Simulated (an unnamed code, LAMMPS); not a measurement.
## Liquid propylene carbonate at 340 K (221 atoms): a reference run and its variants

Density of this cell: 1.20 g/cm³. The cell holds 221 atoms: 68 C, 51 O and 102 H. Its edges and angles: a = 13.392 Å, b = 13.392 Å, c = 13.392 Å, α = 90.0°, β = 90.0°, γ = 90.0°. 17 propylene carbonate placed at random, at 1.2 g/cm³; overlaps pushed apart, then 10 ps at 490 K with MMFF94 bonds, angles, torsions, charges and radii (Halgren, J. Comput. Chem. 17, 490 (1996)) in harmonic and 12-6 forms. Snapshot after 20 ps at 340 K and fixed volume.

Geometry: as built.

Reference run: Kohn-Sham DFT, PBE+D4, PAW (set soft_2), plane waves (unnamed code), cutoff 420 eV, Γ point, fixed occupations.

| Item | Value |
| --- | --- |
| r.m.s. force component | 1.099 eV/Å |
| pressure | 3.546 GPa |
| gap (highest filled to lowest empty level) | 4.71 eV |
| SCF cycles | 11 |
| time | 27 s on 8 threads of Intel Xeon Platinum 8488C (Sapphire Rapids), shared host |

**Question.** The same geometry is run again with each of these changes. How far do the results move, and how long does each run take?
- accuracy high
- functional HSE06+D4
- support functions high
- charge -1 (smearing 0.025 eV, spin polarised)

Each row is set against the plane-wave reference (Kohn-Sham DFT, PBE+D4, PAW (set soft_2), plane waves; r.m.s. force component 1.10 eV/Å). Energies are set beside the reference only for runs with its functional, potentials and electron count. Times are for 8 threads of Intel Xeon Platinum 8488C (Sapphire Rapids), shared host. The reference's time includes ELF and grids, which some other runs skip.

```csv
run,"Δ force, r.m.s. (meV/Å)",share of r.m.s. force (%),Δ energy (meV/atom),Δ pressure (GPa),Δ gap (eV),cycles,time,host memory (GiB)
reference,-,-,-,-,-,11,27 s,3.6
accuracy high,0.008,7.0e-4,0,0,0,13,26 s,3.9
functional HSE06+D4,331,30.1,-,-3.20,1.78,19,6.8 min,10
support functions high,6.05,0.551,-4.67,-0.0311,2.0e-4,19,5.7 min,14
"charge -1 (smearing 0.025 eV, spin polarised)",153,14.0,-,-,-,33,89 s,6.3
```

The change to functional HSE06+D4 moves the forces by 331 meV/Å r.m.s. (30 %). Among numerical settings the force difference runs from 0.008 meV/Å (accuracy high) to 6.1 meV/Å (support functions high). At 221 atoms the run with support functions high takes roughly 13 times the time of plane waves (whose run also made extra analyses, so the like-for-like ratio is larger), in 19 SCF cycles against 11. In energy the support functions at preset levels lie below plane waves at 420 eV. Their grid holds more waves than that cutoff, so part of the difference is likely the reference's own basis error. The gap changes by +1.78 eV with HSE06 (besides, the parameters of the dispersion term change with the functional). 

[Logs are printed without paths, hosts, clocks, repeated set-up lines and the standing remarks that a program may print on its own settings, such as how far it seeks lower states.]

[Hosts, paths, dates, database ids (printed as entryN), source tags and the programs' standing remarks are cut or masked in the printed files.]

[The MMFF94 radii named for the starting cell were scaled by 0.96; in molecules described by MMFF94, hydrogen bound to N, O or S took a small fixed 12-6 site in their place.]
